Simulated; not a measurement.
**V_O (site 2) (0) in a 96-atom cell of ZrO2 (P2_1/c)**

One charge state (0) of a vacancy in ZrO2 (P2_1/c), run in a cell of 96 host atoms with 1 O taken out.

Method: plane-wave PAW DFT, r2SCAN; relaxation and single points of a defect supercell.

## 1. Starting point

The cell holds 95 atoms: 32 Zr and 63 O. Cell: a = 10.304 Å, b = 10.454 Å, c = 10.658 Å, α = 90.0°, β = 99.4°, γ = 90.0°. It derives from ZrO2 (space group P2_1/c). Nearest the centre at fractional (0.725, 0.371, 0.489): Zr51 at 2.15 Å, Zr49 at 2.17 Å, Zr61 at 2.26 Å, Zr87 at 2.27 Å, O71 at 2.55 Å, O66 at 2.59 Å, O67 at 2.67 Å, O56 at 2.67 Å.

The host's dielectric constants go in as inputs: principal values (4.99, 5.46, 5.48) for the electrons alone, principal values (17.55, 22.75, 24.92) with the ions, computed on the host (DFPT, PBEsol, on the r2SCAN cell), and a cell off the functional's own equilibrium shifts the ionic part.

The cell's shortest repeat is 10.3 Å.

## 2. Geometry, r2SCAN

Each atom starts 0.05 Å or so off its site in a random direction. Forces are taken at one point at (¼, ¼, ¼).

The input, q0.relax/input.yaml:

```yaml
crystal:
  lattice:
    - [10.30448712, 0.0, 0.00352834]
    - [0.0, 10.45403705, 0.0]
    - [-1.74354127, 0.0, 10.51483505]
  atoms:
    - { symbol: Zr, position: [0.36192815, 0.47894413, 0.39512011] }
    - { symbol: Zr, position: [0.36192815, 0.27105587, 0.14512011] }
    - { symbol: Zr, position: [0.13807185, 0.22894413, 0.35487989] }
[... 1 atom line left out ...]
    - { symbol: O, position: [0.0346024, 0.08315554, 0.42201239] }
[... 4 atom lines left out ...]
    - { symbol: O, position: [0.22480158, 0.37131398, 0.48895345] }
    - { symbol: O, position: [0.4653976, 0.33315554, 0.32798761] }
    - { symbol: O, position: [0.4653976, 0.41684446, 0.07798761] }
[... 1 atom line left out ...]
    - { symbol: Zr, position: [0.36192815, 0.27105587, 0.64512011] }
[... 3 atom lines left out ...]
    - { symbol: O, position: [0.0346024, 0.16684446, 0.67201239] }
    - { symbol: O, position: [0.27519842, 0.12868602, 0.51104655] }
[... 3 atom lines left out ...]
    - { symbol: O, position: [0.4653976, 0.33315554, 0.82798761] }
    - { symbol: O, position: [0.4653976, 0.41684446, 0.57798761] }
[... 4 atom lines left out ...]
    - { symbol: O, position: [0.0346024, 0.58315554, 0.42201239] }
[... 10 atom lines left out ...]
    - { symbol: Zr, position: [0.13807185, 0.52105587, 0.60487989] }
[... 1 atom line left out ...]
    - { symbol: O, position: [0.0346024, 0.66684446, 0.67201239] }
[... 6 atom lines left out ...]
    - { symbol: Zr, position: [0.86192815, 0.47894413, 0.39512011] }
    - { symbol: Zr, position: [0.86192815, 0.27105587, 0.14512011] }
    - { symbol: Zr, position: [0.63807185, 0.22894413, 0.35487989] }
[... 1 atom line left out ...]
    - { symbol: O, position: [0.5346024, 0.08315554, 0.42201239] }
    - { symbol: O, position: [0.5346024, 0.16684446, 0.17201239] }
[... 1 atom line left out ...]
    - { symbol: O, position: [0.72480158, 0.37868602, 0.23895345] }
    - { symbol: O, position: [0.77519842, 0.12131398, 0.26104655] }
    - { symbol: O, position: [0.9653976, 0.33315554, 0.32798761] }
[... 1 atom line left out ...]
    - { symbol: Zr, position: [0.86192815, 0.47894413, 0.89512011] }
    - { symbol: Zr, position: [0.86192815, 0.27105587, 0.64512011] }
    - { symbol: Zr, position: [0.63807185, 0.22894413, 0.85487989] }
    - { symbol: Zr, position: [0.63807185, 0.02105587, 0.60487989] }
[... 1 atom line left out ...]
    - { symbol: O, position: [0.5346024, 0.16684446, 0.67201239] }
    - { symbol: O, position: [0.77519842, 0.12868602, 0.51104655] }
    - { symbol: O, position: [0.72480158, 0.37868602, 0.73895345] }
    - { symbol: O, position: [0.77519842, 0.12131398, 0.76104655] }
[... 1 atom line left out ...]
    - { symbol: O, position: [0.9653976, 0.33315554, 0.82798761] }
    - { symbol: O, position: [0.9653976, 0.41684446, 0.57798761] }
    - { symbol: Zr, position: [0.86192815, 0.97894413, 0.39512011] }
[... 1 atom line left out ...]
    - { symbol: Zr, position: [0.63807185, 0.72894413, 0.35487989] }
    - { symbol: Zr, position: [0.63807185, 0.52105587, 0.10487989] }
    - { symbol: O, position: [0.5346024, 0.58315554, 0.42201239] }
    - { symbol: O, position: [0.5346024, 0.66684446, 0.17201239] }
[... 2 atom lines left out ...]
    - { symbol: O, position: [0.77519842, 0.62131398, 0.26104655] }
    - { symbol: O, position: [0.72480158, 0.87131398, 0.48895345] }
[... 3 atom lines left out ...]
    - { symbol: Zr, position: [0.86192815, 0.77105587, 0.64512011] }
[... 1 atom line left out ...]
    - { symbol: Zr, position: [0.63807185, 0.52105587, 0.60487989] }
[... 1 atom line left out ...]
    - { symbol: O, position: [0.5346024, 0.66684446, 0.67201239] }
    - { symbol: O, position: [0.77519842, 0.62868602, 0.51104655] }
[... 1 atom line left out ...]
    - { symbol: O, position: [0.77519842, 0.62131398, 0.76104655] }
[... 2 atom lines left out ...]
    - { symbol: O, position: [0.9653976, 0.91684446, 0.57798761] }
  host:
    repeats: [2, 2, 2]
    atoms:
      - { symbol: Zr, position: [0.7238563, 0.95788826, 0.79024022] }
      - { symbol: Zr, position: [0.7238563, 0.54211174, 0.29024022] }
      # ... 10 more atoms of the perfect host
basis:
  ecutwfc: 500
  xc_grid: 2
hamiltonian:
  xc: r2scan
  pseudopotentials: { kind: paw, paw: { folder: soft_1 } }
kpoints:
  mp_grid: { grid: [1, 1, 1], shift: [0.25, 0.25, 0.25] }
scf:
  occupations: { method: fixed }
  max_iter: 100
output:
  forces: true
  charged_corrections:
    epsilon: [[5.41, 0.0, 0.17], [0.0, 5.46, 0.0], [0.17, 0.0, 5.06]]
    static_epsilon: [[24.57, 0.0, 1.56], [0.0, 22.75, 0.0], [1.56, 0.0, 17.9]]
    defect_position: [0.724802, 0.371314, 0.488953]
relax:
  f_tol: 0.02
  max_steps: 80
  random_displacement: { amplitude: 0.05, seed: 2183 }
checkpoint:
  write: "../q0.relax.run"
  compress: false
  write_wavefunctions: true
  write_every: 100000
```

Command:

```console
> dft run input.yaml --threads 8 --pin off --max-ram 15073MiB --backend cpu --events-out ev --progress --plain --runs-dir out
```

Numbers of over 12 decimals in the logs are rounded to 6 here.

Log:

```text
[... repeated set-up lines and file paths are left out, and long positions are rounded to six places ...]
Engine: dft, aarch64-unknown-linux-gnu
Pseudopotentials: kind: paw
Pseudopotential: Zr, paw, valence charge 12, recommended cutoff 500 eV (meta_gga), soft_1/Zr.paw
Pseudopotential: O, paw, valence charge 6, recommended cutoff 500 eV (meta_gga), soft_1/O.paw
Functional definition: r2SCAN
  parameter k0 = 0.174
  parameter k1 = 0.065
  parameter a1 = 4.9479
  exchange = r2scan_x(k0 = k0, k1 = k1, a1 = a1)
  correlation = r2scan_c
Crystal: 95 atoms, lattice volume = 1132.759 Å³
Basis set: ecut = 500 eV, 28759 PW (Γ), exchange–correlation on 160×160×160 points (8 copies of the dense FFT grid, shifted against one another)
Bands: 476, of which v1, the nominal top of the filled ones, is band 381 counted from 1 (380 counted from 0)
Symmetry: 1 space group operations
k-points: 1
Non-local potential: Zr, projectors of the file, l = 0: 3, l = 1: 2, l = 2: 2, l = 3: 1
Non-local potential: O, projectors of the file, l = 0: 2, l = 1: 2, l = 2: 1
PAW form: soft (Blöchl's): semilocal exchange-correlation on the pseudo side does not see the compensation charge
PAW frozen core: Zr, regenerated for the run's functional (the file was generated under x = pbe(κ = 0.804, μ = 0.219515), c = pbe(β = 0.066725))
PAW frozen core: O, regenerated for the run's functional (the file was generated under x = pbe(κ = 0.804, μ = 0.219515), c = pbe(β = 0.066725))
PAW one-centre angular grid: Zr, 590 points (default); XC on 160 Gauss nodes
PAW one-centre angular grid: O, 302 points (default); XC on 160 Gauss nodes
Initial density: superposition of atomic densities (chi_scale 0.1, normalization cell, long waves kept (reshape's long-wave potential 0.26 eV rms))
Initial wavefunctions: pseudopotential atomic-orbital guess
Functional: x = r2scan, c = r2scan; τ floored in thin density (d = 2e-4 eV/Å³)
SCF iter   1: F=—  HF=-170246.395458 eV  |F-HF|=—  |Δ(HF+E_count)|=         —  Δρ=6.12e-2  dr2=4.56e1  dr2_τ=8.23e0  ethr=3.10e-3  ⟨swp⟩=5.0  Hψ=1302  notcnv=0  defer=92
preconditioner: auto → Resta (q_TF=auto, 2.554 Å⁻¹)  ε∞=3.7  [insulator: Δε(μ)=1.930 eV  Ē_g=17.798 eV  n_scr=316 (ndim 8)  ℏωp=29.1 eV  f_vac=0.000  ε∞_Penn≈3.7]
SCF iter   2: F=—  HF=-170247.515867 eV  |F-HF|=—  |Δ(HF+E_count)|=    1.12e0  Δρ=3.54e-2  dr2=1.06e1  dr2_τ=1.30e0  ethr=3.10e-3  ⟨swp⟩=2.0  Hψ=764  notcnv=0  defer=93
SCF iter   3: F=—  HF=-170250.113008 eV  |F-HF|=—  |Δ(HF+E_count)|=    2.60e0  Δρ=1.36e-2  dr2=2.57e0  dr2_τ=2.14e-1  ethr=1.39e-3  ⟨swp⟩=3.0  Hψ=564  notcnv=0  defer=91
SCF iter   4: F=—  HF=-170250.013849 eV  |F-HF|=—  |Δ(HF+E_count)|=   9.92e-2  Δρ=3.23e-3  dr2=9.54e-2  dr2_τ=1.08e-2  ethr=3.37e-4  ⟨swp⟩=2.0  Hψ=765  notcnv=0  defer=91
SCF iter   5: F=—  HF=-170250.041155 eV  |F-HF|=—  |Δ(HF+E_count)|=   2.73e-2  Δρ=1.09e-3  dr2=1.20e-2  dr2_τ=1.33e-3  ethr=1.25e-5  ⟨swp⟩=3.0  Hψ=607  notcnv=0  defer=93
SCF iter   6: F=—  HF=-170250.042687 eV  |F-HF|=—  |Δ(HF+E_count)|=   1.53e-3  Δρ=6.98e-4  dr2=4.57e-3  dr2_τ=5.62e-4  ethr=1.58e-6  ⟨swp⟩=2.0  Hψ=641  notcnv=0  defer=93
SCF iter   7: F=—  HF=-170250.040166 eV  |F-HF|=—  |Δ(HF+E_count)|=   2.52e-3  Δρ=1.02e-4  dr2=8.76e-5  dr2_τ=1.32e-5  ethr=6.00e-7  ⟨swp⟩=2.0  Hψ=728  notcnv=0  defer=93
SCF iter   8: F=—  HF=-170250.040229 eV  |F-HF|=—  |Δ(HF+E_count)|=   6.24e-5  Δρ=4.46e-5  dr2=1.92e-5  dr2_τ=2.32e-6  ethr=1.31e-9  ⟨swp⟩=4.0  Hψ=1601  notcnv=0
SCF iter   9: F=-170250.040227 eV  HF=-170250.040228 eV  |F-HF|=1.04e-6  |Δ(HF+E_count)|=   1.03e-6  Δρ=1.61e-5  dr2=2.37e-6  dr2_τ=3.37e-7  ethr=1.31e-9  ⟨swp⟩=4.0  Hψ=1434  notcnv=0
SCF 1 converged in 9 iterations: F = -170250.040227 eV  dr2 = 2.37e-6
  greatest PAW one-centre occupation: 1.005 electrons in one spin orbital (limit 2), on the Zr atom at site 25 (counted from 0), in its partial waves of l = 0
relax step   1: F+E_penalty+E_count = -170250.04022679 eV  Δ(F+E_penalty+E_count) = +0.000e0 eV  max|allowed force component| = 1.507e0 eV/Å  Δτ_max = 0.0000 Å  (9 SCF iters, dr2 threshold 1.00e-5 eV, accepted)
[... the SCF cycles and remarks between the steps are left out from here to the last step ...]
relax step   2: F+E_penalty+E_count = -170250.98066271 eV  Δ(F+E_penalty+E_count) = -9.404e-1 eV  max|allowed force component| = 1.201e0 eV/Å  Δτ_max = 0.1265 Å  (7 SCF iters, dr2 threshold 1.00e-4 eV, accepted)
relax step   3: F+E_penalty+E_count = -170251.77886501 eV  Δ(F+E_penalty+E_count) = -7.982e-1 eV  max|allowed force component| = 2.865e-1 eV/Å  Δτ_max = 0.0846 Å  (6 SCF iters, dr2 threshold 9.02e-5 eV, accepted)
relax step   4: F+E_penalty+E_count = -170251.79556401 eV  Δ(F+E_penalty+E_count) = -1.670e-2 eV  max|allowed force component| = 1.813e-1 eV/Å  Δτ_max = 0.0330 Å  (6 SCF iters, dr2 threshold 5.13e-6 eV, accepted)
relax step   5: F+E_penalty+E_count = -170251.80069508 eV  Δ(F+E_penalty+E_count) = -5.131e-3 eV  max|allowed force component| = 3.488e-2 eV/Å  Δτ_max = 0.0168 Å  (5 SCF iters, dr2 threshold 2.05e-6 eV, accepted)
SCF iter   1: F=—  HF=-170251.801677 eV  |F-HF|=—  |Δ(HF+E_count)|=         —  Δρ=2.44e-4  dr2=5.03e-4  dr2_τ=1.03e-2  ethr=8.87e-7  ⟨swp⟩=4.0  Hψ=906  notcnv=0  defer=93
SCF iter   2: F=—  HF=-170251.802958 eV  |F-HF|=—  |Δ(HF+E_count)|=   1.28e-3  Δρ=1.30e-4  dr2=1.25e-4  dr2_τ=1.29e-5  ethr=6.60e-8  ⟨swp⟩=2.0  Hψ=887  notcnv=0  defer=91
SCF iter   3: F=—  HF=-170251.802954 eV  |F-HF|=—  |Δ(HF+E_count)|=   4.52e-6  Δρ=3.97e-5  dr2=1.11e-5  dr2_τ=2.69e-6  ethr=1.64e-8  ⟨swp⟩=2.0  Hψ=643  notcnv=0  defer=91
SCF iter   4: F=—  HF=-170251.801141 eV  |F-HF|=—  |Δ(HF+E_count)|=   1.81e-3  Δρ=1.63e-5  dr2=1.83e-6  dr2_τ=3.08e-7  ethr=1.46e-9  ⟨swp⟩=2.0  Hψ=638  notcnv=0  defer=91
SCF iter   5: F=—  HF=-170251.801142 eV  |F-HF|=—  |Δ(HF+E_count)|=   4.99e-7  Δρ=6.92e-6  dr2=3.28e-7  dr2_τ=3.94e-8  ethr=2.41e-10  ⟨swp⟩=2.0  Hψ=634  notcnv=0  defer=91
SCF iter   6: F=-170251.801142 eV  HF=-170251.801142 eV  |F-HF|=3.46e-9  |Δ(HF+E_count)|=   1.52e-7  Δρ=1.71e-6  dr2=2.46e-8  dr2_τ=2.40e-9  ethr=1.31e-11  ⟨swp⟩=4.0  Hψ=1359  notcnv=0
SCF 6 converged in 6 iterations: F = -170251.801142 eV  dr2 = 2.46e-8
relax step   6: F+E_penalty+E_count = -170251.80114194 eV  Δ(F+E_penalty+E_count) = -4.469e-4 eV  max|allowed force component| = 1.633e-2 eV/Å  Δτ_max = 0.0054 Å  (6 SCF iters, accepted)
NSCF: frozen V_eff on 1 k-points
the band table was solved once a step of the walk had ended and its energy, with any forces and stress, was formed, with the checks that follow a solve (1986 applications of the Hamiltonian). They found nothing against the state; [...]
iter 1 solved again at ethr=3.23e-12 eV; its pass at ethr=3.10e-3 eV (dr2=2.46e-8 eV) is discarded
SCF iter   1: F=—  HF=-170251.801142 eV  |F-HF|=—  |Δ(HF+E_count)|=         —  Δρ=1.71e-6  dr2=2.46e-8  dr2_τ=2.40e-9  ethr=3.23e-12  ⟨swp⟩=2.0  Hψ=1615  notcnv=0
SCF iter   2: F=-170251.801142 eV  HF=-170251.801142 eV  |F-HF|=4.37e-9  |Δ(HF+E_count)|=   5.24e-9  Δρ=8.99e-7  dr2=7.11e-9  dr2_τ=6.90e-10  ethr=3.23e-12  ⟨swp⟩=4.0  Hψ=1214  notcnv=0
SCF 7 converged in 2 iterations: F = -170251.801142 eV  dr2 = 7.11e-9
NSCF: frozen V_eff on 1 k-points
the band table was solved once a step of the walk had ended and its energy, with any forces and stress, was formed, with the checks that follow a solve (1336 applications of the Hamiltonian). They found nothing against the state; [...]
SCF converged after 2 iterations
Free energy (F): -170251.801142 eV
Harris-Foulkes:  -170251.801142 eV  (|F-HF|=4.37e-9)
Internal energy: -170251.801142 eV  (E = F + TS)
E sigma→0 (E₀):  -170251.801142 eV
Fermi energy:    12.516542 eV
--- Per-component energies (eV) ---
  E_band       = -3710.680775
  E_kinetic    = 20864.443831
  E_local      = -40039.072775  (includes V_loc(G=0)·N_el)
  E_nonlocal   = 5546.671380
  E_hartree    = 13997.633129
  E_xc         = -9312.694258
  E_vxc        = -13008.034054  (∫ρ·V_xc dr)
  E_paw        = -105754.645268  (= ΣΔE_a)
  E_vpaw       = -5864.614787  (= ΣTr[D̂ρ^β])
  E_aug_tail   = 0.016730  (compensation charges beyond the density's cutoff)
  E_vtau       = 794.642493  (kinetic-family band-sum trace: ∫τ·v_τ [+ j·A + Jᵃ·Aᵃ] dr)
  E_ewald      = -55546.869881
  E_core_change = -7.284029  (= ΣΔE_core)
  E_smearing   = -0.000000  (= −TS)
  E_closure    = 0.000000  (closes the sum)
  Σ components = -170251.801142   (vs F -170251.801142, Δ=0.00e0)
--- Forces (eV/Å), atoms counted from 1 ---
  atom   1  Zr    -0.00185193     0.00139982     0.00420390
  atom   2  Zr     0.00587713    -0.00204813     0.00248475
  [... 8 atoms left out ...]
  atom  11  O     -0.00829159     0.00192298    -0.00233329
  [... 37 atoms left out ...]
  atom  49  Zr    -0.00014015    -0.00478652     0.00150732
  [... 1 atom left out ...]
  atom  51  Zr     0.00469390     0.00332277    -0.00345073
  [... 4 atoms left out ...]
  atom  56  O     -0.00036458     0.00192424    -0.00923098
  [... 4 atoms left out ...]
  atom  61  Zr    -0.01059675    -0.00628140    -0.00361943
  [... 4 atoms left out ...]
  atom  66  O      0.00428275    -0.01430707     0.00877243
  atom  67  O     -0.00211065     0.00194107     0.00832271
  [... 3 atoms left out ...]
  atom  71  O      0.01633672     0.00706831     0.00730127
  [... 15 atoms left out ...]
  atom  87  Zr    -0.00079787    -0.01306459    -0.00579119
  [... 2 atoms left out ...]
  atom  90  O      0.00483837     0.00963714     0.00704601
  [... 5 atoms left out ...]
  max |Σ_I F_I| component: 1.33e-3 eV/Å
--- Band table (eV) ---
  k-point 0: bands = ["-39.0917", "-39.0837", "-39.0776", "-39.0719", [... 468 left out ...] "17.3039", "17.3683", "17.3942", "17.4411"]
--- Relaxed structure (6 steps of the walk, 6 accepted, 0 SCFs on fresh bases) ---
  F+E_penalty+E_count = -170251.80114194 eV   max|allowed force component| = 1.633e-2 eV/Å
  atoms:
    - { symbol: Zr, position: [0.362484, 0.478545, 0.395396] }
    - { symbol: Zr, position: [0.362984, 0.271173, 0.145588] }
    [... 8 atoms left out ...]
    - { symbol: O, position: [0.466905, 0.333146, 0.328827] }
    [... 37 atoms left out ...]
    - { symbol: Zr, position: [0.861477, 0.478035, 0.394485] }
    [... 1 atom left out ...]
    - { symbol: Zr, position: [0.639345, 0.228119, 0.354493] }
    [... 4 atoms left out ...]
    - { symbol: O, position: [0.724779, 0.379013, 0.242951] }
    [... 4 atoms left out ...]
    - { symbol: Zr, position: [0.863217, 0.271036, 0.644342] }
    [... 4 atoms left out ...]
    - { symbol: O, position: [0.771755, 0.135042, 0.510109] }
    - { symbol: O, position: [0.724967, 0.378149, 0.733377] }
    [... 3 atoms left out ...]
    - { symbol: O, position: [0.963165, 0.417297, 0.577494] }
    [... 15 atoms left out ...]
    - { symbol: Zr, position: [0.637558, 0.522684, 0.606228] }
    [... 2 atoms left out ...]
    - { symbol: O, position: [0.774882, 0.626718, 0.511337] }
    [... 5 atoms left out ...]
```

The job ended after 2.3 min (8 threads of Arm Neoverse V2, shared host; peak memory 4.2 GiB).

The steps of the relaxation:

```csv
step,energy less that of the first step (eV),largest force component (eV/Å)
1,0.0000,1.5071
2,-0.9404,1.2015
3,-1.7386,0.2865
4,-1.7553,0.1813
5,-1.7605,0.0349
6,-1.7609,0.0163
```

The atoms that moved most (Å, from the sites as typed, ahead of the random displacement, the mean shift of all atoms taken out):

| atom | dx | dy | dz | length |
| --- | --- | --- | --- | --- |
| O66 | -0.036 | 0.064 | -0.013 | 0.075 |
| O67 | 0.009 | -0.008 | -0.061 | 0.062 |
| O56 | -0.010 | 0.001 | 0.039 | 0.041 |
| O24 | 0.022 | -0.022 | -0.013 | 0.033 |
| O29 | 0.006 | 0.017 | 0.023 | 0.029 |
| O71 | -0.025 | 0.003 | -0.008 | 0.026 |
| O90 | -0.006 | -0.023 | 0.000 | 0.024 |
| O18 | 0.022 | 0.005 | -0.003 | 0.023 |

The largest force component ends at 0.0163 eV/Å, within the tolerance of 0.02 eV/Å. The energy fell by 1.76 eV, counted from the randomly displaced start.

The atoms nearest to the centre after the run:

| atom | distance (Å) |
| --- | --- |
| Zr51 | 2.158 |
| Zr49 | 2.169 |
| Zr61 | 2.259 |
| Zr87 | 2.289 |
| O66 | 2.520 |
| O71 | 2.529 |
| O67 | 2.606 |
| O56 | 2.623 |

(Continued in part 2 of 2.)

[Logs are printed without paths, hosts, clocks, repeated set-up lines and the standing remarks that a program may print on its own settings, such as how far it seeks lower states.]

[Hosts, paths, dates, database ids (printed as entryN), source tags and the programs' standing remarks are cut or masked in the printed files.]

[A defect's name tells the site on which it was built; relaxed atoms can leave that site.]

[For some hosts the program warned that the k-mesh of the response run may be too coarse for force constants and the static dielectric constant; such warnings are not shown here.]
